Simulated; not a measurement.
# Preparing MgB2C2 (Pnnm) as a host crystal, part 2 of 2

Aim: the runs on the perfect crystal MgB2C2 (Pnnm) that a defect calculation needs first.

Plane-wave PAW DFT, LDA; relaxation of the host's cell and atoms (the session's first sound run).

So far: Set-up; Host cell relaxation; Primitive cell on a dense mesh; Self-consistent run.

## (5) Defect free supercell relaxed from displaced atoms

This step: plane-wave PAW DFT, LDA; relaxation of the defect-free supercell from random displacements, a test of the host's stability.

pristine.rattled/input.yaml reads:

```yaml
crystal:
  lattice:
    - [4.5839536486, 7.0641411768, 0.0]
    - [-4.5839536486, 7.0641411768, 0.0]
    - [0.0, 0.0, 8.2360661294]
  atoms:
    - { symbol: Mg, position: [0.0, 0.5, 0.1666666667] }
    - { symbol: Mg, position: [0.5, 0.0, 0.1666666667] }
    - { symbol: Mg, position: [0.0, 0.0, 0.0] }
    - { symbol: Mg, position: [0.5, 0.5, 0.0] }
    - { symbol: B, position: [0.3070873739, 0.4220606739, 0.1666666667] }
    - { symbol: B, position: [0.8070873739, 0.9220606739, 0.1666666667] }
    - { symbol: B, position: [0.1929126261, 0.0779393261, 0.1666666667] }
    - { symbol: B, position: [0.6929126261, 0.5779393261, 0.1666666667] }
    - { symbol: B, position: [0.4220606739, 0.8070873739, 0.0] }
    - { symbol: B, position: [0.9220606739, 0.3070873739, 0.0] }
    - { symbol: B, position: [0.0779393261, 0.6929126261, 0.0] }
    - { symbol: B, position: [0.5779393261, 0.1929126261, 0.0] }
    - { symbol: C, position: [0.0020022619, 0.2184836781, 0.1666666667] }
    - { symbol: C, position: [0.5020022619, 0.7184836781, 0.1666666667] }
    - { symbol: C, position: [0.4979977381, 0.2815163219, 0.1666666667] }
    - { symbol: C, position: [0.9979977381, 0.7815163219, 0.1666666667] }
    - { symbol: C, position: [0.2184836781, 0.5020022619, 0.0] }
    - { symbol: C, position: [0.7184836781, 0.0020022619, 0.0] }
    - { symbol: C, position: [0.2815163219, 0.9979977381, 0.0] }
    - { symbol: C, position: [0.7815163219, 0.4979977381, 0.0] }
    - { symbol: Mg, position: [0.0, 0.5, 0.5] }
    - { symbol: Mg, position: [0.5, 0.0, 0.5] }
    - { symbol: Mg, position: [0.0, 0.0, 0.3333333333] }
    - { symbol: Mg, position: [0.5, 0.5, 0.3333333333] }
    - { symbol: B, position: [0.3070873739, 0.4220606739, 0.5] }
    - { symbol: B, position: [0.8070873739, 0.9220606739, 0.5] }
    - { symbol: B, position: [0.1929126261, 0.0779393261, 0.5] }
    - { symbol: B, position: [0.6929126261, 0.5779393261, 0.5] }
    - { symbol: B, position: [0.4220606739, 0.8070873739, 0.3333333333] }
    - { symbol: B, position: [0.9220606739, 0.3070873739, 0.3333333333] }
    - { symbol: B, position: [0.0779393261, 0.6929126261, 0.3333333333] }
    - { symbol: B, position: [0.5779393261, 0.1929126261, 0.3333333333] }
    - { symbol: C, position: [0.0020022619, 0.2184836781, 0.5] }
    - { symbol: C, position: [0.5020022619, 0.7184836781, 0.5] }
    - { symbol: C, position: [0.4979977381, 0.2815163219, 0.5] }
    - { symbol: C, position: [0.9979977381, 0.7815163219, 0.5] }
    - { symbol: C, position: [0.2184836781, 0.5020022619, 0.3333333333] }
    - { symbol: C, position: [0.7184836781, 0.0020022619, 0.3333333333] }
    - { symbol: C, position: [0.2815163219, 0.9979977381, 0.3333333333] }
    - { symbol: C, position: [0.7815163219, 0.4979977381, 0.3333333333] }
    - { symbol: Mg, position: [0.0, 0.5, 0.8333333333] }
    - { symbol: Mg, position: [0.5, 0.0, 0.8333333333] }
    - { symbol: Mg, position: [0.0, 0.0, 0.6666666667] }
    - { symbol: Mg, position: [0.5, 0.5, 0.6666666667] }
    - { symbol: B, position: [0.3070873739, 0.4220606739, 0.8333333333] }
    - { symbol: B, position: [0.8070873739, 0.9220606739, 0.8333333333] }
    - { symbol: B, position: [0.1929126261, 0.0779393261, 0.8333333333] }
    - { symbol: B, position: [0.6929126261, 0.5779393261, 0.8333333333] }
    - { symbol: B, position: [0.4220606739, 0.8070873739, 0.6666666667] }
    - { symbol: B, position: [0.9220606739, 0.3070873739, 0.6666666667] }
    - { symbol: B, position: [0.0779393261, 0.6929126261, 0.6666666667] }
    - { symbol: B, position: [0.5779393261, 0.1929126261, 0.6666666667] }
    - { symbol: C, position: [0.0020022619, 0.2184836781, 0.8333333333] }
    - { symbol: C, position: [0.5020022619, 0.7184836781, 0.8333333333] }
    - { symbol: C, position: [0.4979977381, 0.2815163219, 0.8333333333] }
    - { symbol: C, position: [0.9979977381, 0.7815163219, 0.8333333333] }
    - { symbol: C, position: [0.2184836781, 0.5020022619, 0.6666666667] }
    - { symbol: C, position: [0.7184836781, 0.0020022619, 0.6666666667] }
    - { symbol: C, position: [0.2815163219, 0.9979977381, 0.6666666667] }
    - { symbol: C, position: [0.7815163219, 0.4979977381, 0.6666666667] }
basis:
  ecutwfc: 420
  xc_grid: 2
hamiltonian:
  xc: lda
kpoints:
  mp_grid: { grid: [1, 1, 1] }
scf:
  occupations: { method: fermi_dirac, width: 0.01 }
  max_iter: 80
output:
  forces: true
relax:
  f_tol: 0.01
  max_steps: 120
  random_displacement: { amplitude: 0.08, seed: 57 }
checkpoint:
  write: "../pristine.rattled.run"
  compress: false
  write_wavefunctions: false
  write_every: 100000
```

Run with:

```sh
$ dft run input.yaml --threads 4 --pin off --max-ram 7536MiB --backend cpu --events-out ev --progress --plain --runs-dir out
```

Numbers of over 12 decimals in the logs are rounded to 6 here.

The program printed:

```text
[...]
Crystal: 60 atoms, lattice volume = 533.396 Å³
Basis set: ecut = 420 eV, 10443 PW (Γ), exchange–correlation on 120×120×120 points (8 copies of the dense FFT grid, shifted against one another)
Bands: 204, of which v1, the nominal top of the filled ones, is band 144 counted from 1 (143 counted from 0)
Symmetry: 1 space group operations
k-points: 1
[...]
SCF iter   1: F=—  HF=-32251.730767 eV  |F-HF|=—  |Δ(HF+E_count)|=         —  Δρ=1.10e-2  dr2=3.66e-1  ethr=1.77e-3  ⟨swp⟩=7.0  Hψ=949  notcnv=0  defer=13
[...]
SCF iter   6: F=-32251.598167 eV  HF=-32251.598168 eV  |F-HF|=9.19e-7  |Δ(HF+E_count)|=   8.81e-8  Δρ=1.77e-5  dr2=1.80e-6  ethr=8.68e-10  ⟨swp⟩=3.0  Hψ=737  notcnv=0
SCF 1 converged in 6 iterations: F = -32251.598167 eV  dr2 = 1.80e-6
[...]
relax step   1: F+E_penalty+E_count = -32251.59816733 eV  Δ(F+E_penalty+E_count) = +0.000e0 eV  max|allowed force component| = 4.752e0 eV/Å  Δτ_max = 0.0000 Å  (6 SCF iters, dr2 threshold 2.50e-6 eV, accepted)
[...]
relax step   2: F+E_penalty+E_count = -32255.10212705 eV  Δ(F+E_penalty+E_count) = -3.504e0 eV  max|allowed force component| = 2.177e0 eV/Å  Δτ_max = 0.1183 Å  (5 SCF iters, dr2 threshold 1.00e-4 eV, accepted)
relax step   3: F+E_penalty+E_count = -32256.09273806 eV  Δ(F+E_penalty+E_count) = -9.906e-1 eV  max|allowed force component| = 7.478e-2 eV/Å  Δτ_max = 0.0698 Å  (5 SCF iters, dr2 threshold 1.00e-4 eV, accepted)
relax step   4: F+E_penalty+E_count = -32256.09764539 eV  Δ(F+E_penalty+E_count) = -4.907e-3 eV  max|allowed force component| = 4.663e-3 eV/Å  Δτ_max = 0.0186 Å  (5 SCF iters, dr2 threshold 3.49e-7 eV, accepted)
[...]
SCF iter   2: F=-32256.097645 eV  HF=-32256.097645 eV  |F-HF|=5.06e-9  |Δ(HF+E_count)|=   1.80e-8  Δρ=2.58e-6  dr2=4.09e-8  ethr=3.47e-11  ⟨swp⟩=2.0  Hψ=541  notcnv=0
SCF 5 converged in 2 iterations: F = -32256.097645 eV  dr2 = 4.09e-8
relax step   5: F+E_penalty+E_count = -32256.09764544 eV  Δ(F+E_penalty+E_count) = -4.339e-8 eV  max|allowed force component| = 4.646e-3 eV/Å  Δτ_max = 0.0000 Å  (2 SCF iters, accepted)
SCF converged after 2 iterations
Free energy (F): -32256.097645 eV
[...]
Internal energy: -32256.097645 eV  (E = F + TS)
E sigma→0 (E₀):  -32256.097645 eV
Fermi energy:    9.002915 eV
[...]
--- Forces (eV/Å), atoms counted from 1 ---
  atom   1  Mg    -0.00112472    -0.00039090    -0.00007743
  atom   2  Mg     0.00167777    -0.00024006     0.00004283
  atom   3  Mg     0.00173424     0.00070797    -0.00035113
  atom   4  Mg    -0.00067946     0.00005823     0.00012511
  atom   5  B     -0.00067920    -0.00083609     0.00024019
  atom   6  B     -0.00052448    -0.00040451    -0.00067885
  atom   7  B      0.00093536     0.00003234     0.00002546
  atom   8  B      0.00026200    -0.00006508     0.00027774
  atom   9  B      0.00100511     0.00040506     0.00027906
  atom  10  B      0.00046585     0.00028021    -0.00011219
  atom  11  B     -0.00109956     0.00012708     0.00036644
  atom  12  B     -0.00008311    -0.00033109    -0.00001984
  atom  13  C      0.00093591    -0.00433131    -0.00035312
  atom  14  C      0.00096208    -0.00319688    -0.00047628
  atom  15  C     -0.00174871     0.00320727     0.00009327
  atom  16  C     -0.00062210     0.00342930     0.00013772
  atom  17  C     -0.00059124    -0.00464636     0.00001883
  atom  18  C     -0.00099569    -0.00398528    -0.00016392
  atom  19  C      0.00124927     0.00401912    -0.00020450
  atom  20  C      0.00082088     0.00427200     0.00020576
  atom  21  Mg    -0.00077665    -0.00013669     0.00004446
  atom  22  Mg     0.00145855    -0.00014441    -0.00016819
  atom  23  Mg     0.00112076    -0.00008836     0.00004397
  atom  24  Mg    -0.00109123     0.00002782    -0.00039911
  atom  25  B     -0.00108925     0.00022707    -0.00006766
  atom  26  B     -0.00046367     0.00015442    -0.00019411
  atom  27  B      0.00097188    -0.00017771    -0.00013714
  atom  28  B      0.00051994    -0.00048237     0.00025865
  atom  29  B      0.00075424     0.00005973    -0.00001232
  atom  30  B      0.00023690     0.00002623     0.00011466
  atom  31  B     -0.00085085     0.00046500    -0.00003667
  atom  32  B      0.00029956    -0.00053749    -0.00018922
  atom  33  C      0.00119189    -0.00357414     0.00058095
  atom  34  C      0.00052447    -0.00340540     0.00005003
  atom  35  C     -0.00124861     0.00385511     0.00039980
  atom  36  C     -0.00089827     0.00453204    -0.00008698
  atom  37  C     -0.00151001    -0.00398289     0.00038413
  atom  38  C     -0.00145166    -0.00370804    -0.00047983
  atom  39  C      0.00120832     0.00322026    -0.00024112
  atom  40  C      0.00146806     0.00298257    -0.00016955
[...]
atom  49  B      0.00156696     0.00045739    -0.00003065
  atom  50  B      0.00026739     0.00067483    -0.00046987
  atom  51  B     -0.00108288     0.00055565     0.00030096
  atom  52  B     -0.00025733    -0.00003840     0.00007175
  atom  53  C      0.00146825    -0.00406388    -0.00012891
  atom  54  C      0.00115916    -0.00387795     0.00002655
  atom  55  C     -0.00178047     0.00418348     0.00023147
  atom  56  C     -0.00081526     0.00395967     0.00012748
  atom  57  C     -0.00115331    -0.00315786    -0.00024336
  atom  58  C     -0.00065803    -0.00360225    -0.00013472
  atom  59  C      0.00095581     0.00464271    -0.00010338
  atom  60  C      0.00082921     0.00315646     0.00007774
  max |Σ_I F_I| component: 8.75e-6 eV/Å
--- Relaxed structure (5 steps of the walk, 5 accepted, 0 SCFs on fresh bases) ---
  F+E_penalty+E_count = -32256.09764544 eV   max|allowed force component| = 4.646e-3 eV/Å
  atoms:
    - { symbol: Mg, position: [0.000217, 0.499884, 0.167760] }
    - { symbol: Mg, position: [0.500080, 9.839659871835327e-6, 0.167766] }
    - { symbol: Mg, position: [4.221351948811679e-5, -2.2556391159127677e-5, 0.001105] }
    - { symbol: Mg, position: [0.500214, 0.499917, 0.001093] }
    - { symbol: B, position: [0.304265, 0.427065, 0.167759] }
    - { symbol: B, position: [0.804196, 0.927011, 0.167771] }
    - { symbol: B, position: [0.196048, 0.072817, 0.167768] }
    - { symbol: B, position: [0.696105, 0.572861, 0.167763] }
    - { symbol: B, position: [0.427248, 0.804002, 0.001102] }
    - { symbol: B, position: [0.927239, 0.304008, 0.001101] }
    - { symbol: B, position: [0.073047, 0.695867, 0.001093] }
    - { symbol: B, position: [0.573067, 0.195865, 0.001094] }
    - { symbol: C, position: [0.004553, 0.215819, 0.167769] }
    - { symbol: C, position: [0.504585, 0.715824, 0.167769] }
    - { symbol: C, position: [0.495769, 0.284063, 0.167762] }
    - { symbol: C, position: [0.995712, 0.784045, 0.167763] }
    - { symbol: C, position: [0.216071, 0.504381, 0.001093] }
    - { symbol: C, position: [0.716017, 0.004344, 0.001100] }
    - { symbol: C, position: [0.284236, 0.995498, 0.001104] }
    - { symbol: C, position: [0.784284, 0.495522, 0.001096] }
    - { symbol: Mg, position: [0.000202, 0.499880, 0.501094] }
    - { symbol: Mg, position: [0.500084, -2.0485061989483633e-6, 0.501101] }
    - { symbol: Mg, position: [7.728473169317075e-5, -4.1339207025375404e-5, 0.334436] }
    - { symbol: Mg, position: [0.500223, 0.499911, 0.334437] }
    - { symbol: B, position: [0.304248, 0.427040, 0.501092] }
    - { symbol: B, position: [0.804192, 0.927006, 0.501103] }
    - { symbol: B, position: [0.196046, 0.072821, 0.501100] }
    - { symbol: B, position: [0.696106, 0.572863, 0.501099] }
    - { symbol: B, position: [0.427254, 0.804007, 0.334434] }
    - { symbol: B, position: [0.927238, 0.304013, 0.334432] }
    - { symbol: B, position: [0.073042, 0.695856, 0.334428] }
    - { symbol: B, position: [0.573069, 0.195867, 0.334431] }
    - { symbol: C, position: [0.004540, 0.215806, 0.501098] }
    - { symbol: C, position: [0.504587, 0.715824, 0.501099] }
    - { symbol: C, position: [0.495752, 0.284053, 0.501096] }
    - { symbol: C, position: [0.995697, 0.784022, 0.501096] }
    - { symbol: C, position: [0.216068, 0.504364, 0.334424] }
    - { symbol: C, position: [0.716014, 0.004342, 0.334436] }
    - { symbol: C, position: [0.284244, 0.995510, 0.334436] }
    - { symbol: C, position: [0.784293, 0.495540, 0.334431] }
    - { symbol: Mg, position: [0.000209, 0.499869, 0.834428] }
    - { symbol: Mg, position: [0.500118, -5.6961126522814265e-5, 0.834436] }
    - { symbol: Mg, position: [0.000164, -0.000109, 0.667769] }
    - { symbol: Mg, position: [0.500195, 0.499917, 0.667760] }
    - { symbol: B, position: [0.304251, 0.427049, 0.834426] }
    - { symbol: B, position: [0.804195, 0.927011, 0.834426] }
    - { symbol: B, position: [0.196051, 0.072810, 0.834439] }
    - { symbol: B, position: [0.696105, 0.572852, 0.834429] }
    - { symbol: B, position: [0.427245, 0.804001, 0.667765] }
    - { symbol: B, position: [0.927229, 0.303994, 0.667768] }
    - { symbol: B, position: [0.073033, 0.695840, 0.667760] }
    - { symbol: B, position: [0.573058, 0.195856, 0.667764] }
    - { symbol: C, position: [0.004547, 0.215808, 0.834435] }
    - { symbol: C, position: [0.504587, 0.715824, 0.834432] }
    - { symbol: C, position: [0.495750, 0.284049, 0.834427] }
    - { symbol: C, position: [0.995704, 0.784032, 0.834426] }
    - { symbol: C, position: [0.216050, 0.504345, 0.667761] }
    - { symbol: C, position: [0.716008, 0.004338, 0.667765] }
    - { symbol: C, position: [0.284232, 0.995492, 0.667768] }
    - { symbol: C, position: [0.784289, 0.495523, 0.667764] }
```

Wall time 4.8 s (4 threads of Intel Xeon 6975P-C (Granite Rapids), shared host); peak memory 0.68 GiB; 15 s of CPU time.

Step by step:

| step | energy less that of the first step (eV) | largest force component (eV/Å) |
| --- | --- | --- |
| 1 | 0.0000 | 4.7522 |
| 2 | -3.5040 | 2.1774 |
| 3 | -4.4946 | 0.0748 |
| 4 | -4.4995 | 0.0047 |
| 5 | -4.4995 | 0.0046 |

The atoms that moved most (Å, from the sites as typed, ahead of the random displacement, the mean shift of all atoms taken out):

| atom | dx | dy | dz | length |
| --- | --- | --- | --- | --- |
| B5 | -0.037 | 0.015 | 0.000 | 0.040 |
| B47 | 0.037 | -0.015 | 0.000 | 0.040 |
| B51 | -0.037 | -0.015 | 0.000 | 0.040 |
| B45 | -0.037 | 0.015 | 0.000 | 0.040 |
| B7 | 0.037 | -0.015 | 0.000 | 0.040 |
| B31 | -0.037 | -0.014 | 0.000 | 0.040 |
| B11 | -0.037 | -0.014 | 0.000 | 0.040 |
| B29 | 0.037 | 0.014 | 0.000 | 0.040 |

The relaxation ends 75 meV an atom lower than the displaced start, with a largest force component of 0.0046 eV/Å.

## (6) Results

- primitive cell vectors, lengths: 4.584, 7.064, 2.745 Å
- symmetric supercell less the displaced and relaxed one: 0.000 eV
- energy an atom at the zone centre alone less that on the dense mesh: -0.013 eV

What this shows: Step 2: The cell shrank by 3.0 % in volume. Step 2: First to last step the energy falls by 0.037 eV, across changes of basis; the largest move, 0.009 Å, is that of C7 and 3 other atoms alike. Step 5: The energy fell by 4.499 eV from the randomly displaced start; against the sites as typed, B5 ends farthest off, by 0.04 Å, once the mean shift is taken out. The displaced cell ends within 0.01 eV of the symmetric one, so no lower structure shows in this supercell. All at zero temperature.

[Logs are printed without paths, hosts, clocks, repeated set-up lines and the standing remarks that a program may print on its own settings, such as how far it seeks lower states.]

[Hosts, paths, dates, database ids (printed as entryN), source tags and the programs' standing remarks are cut or masked in the printed files.]

[Runs of the host that timed out are not shown.]

[For some hosts the program warned that the k-mesh of the response run may be too coarse for force constants and the static dielectric constant; such warnings are not always shown.]
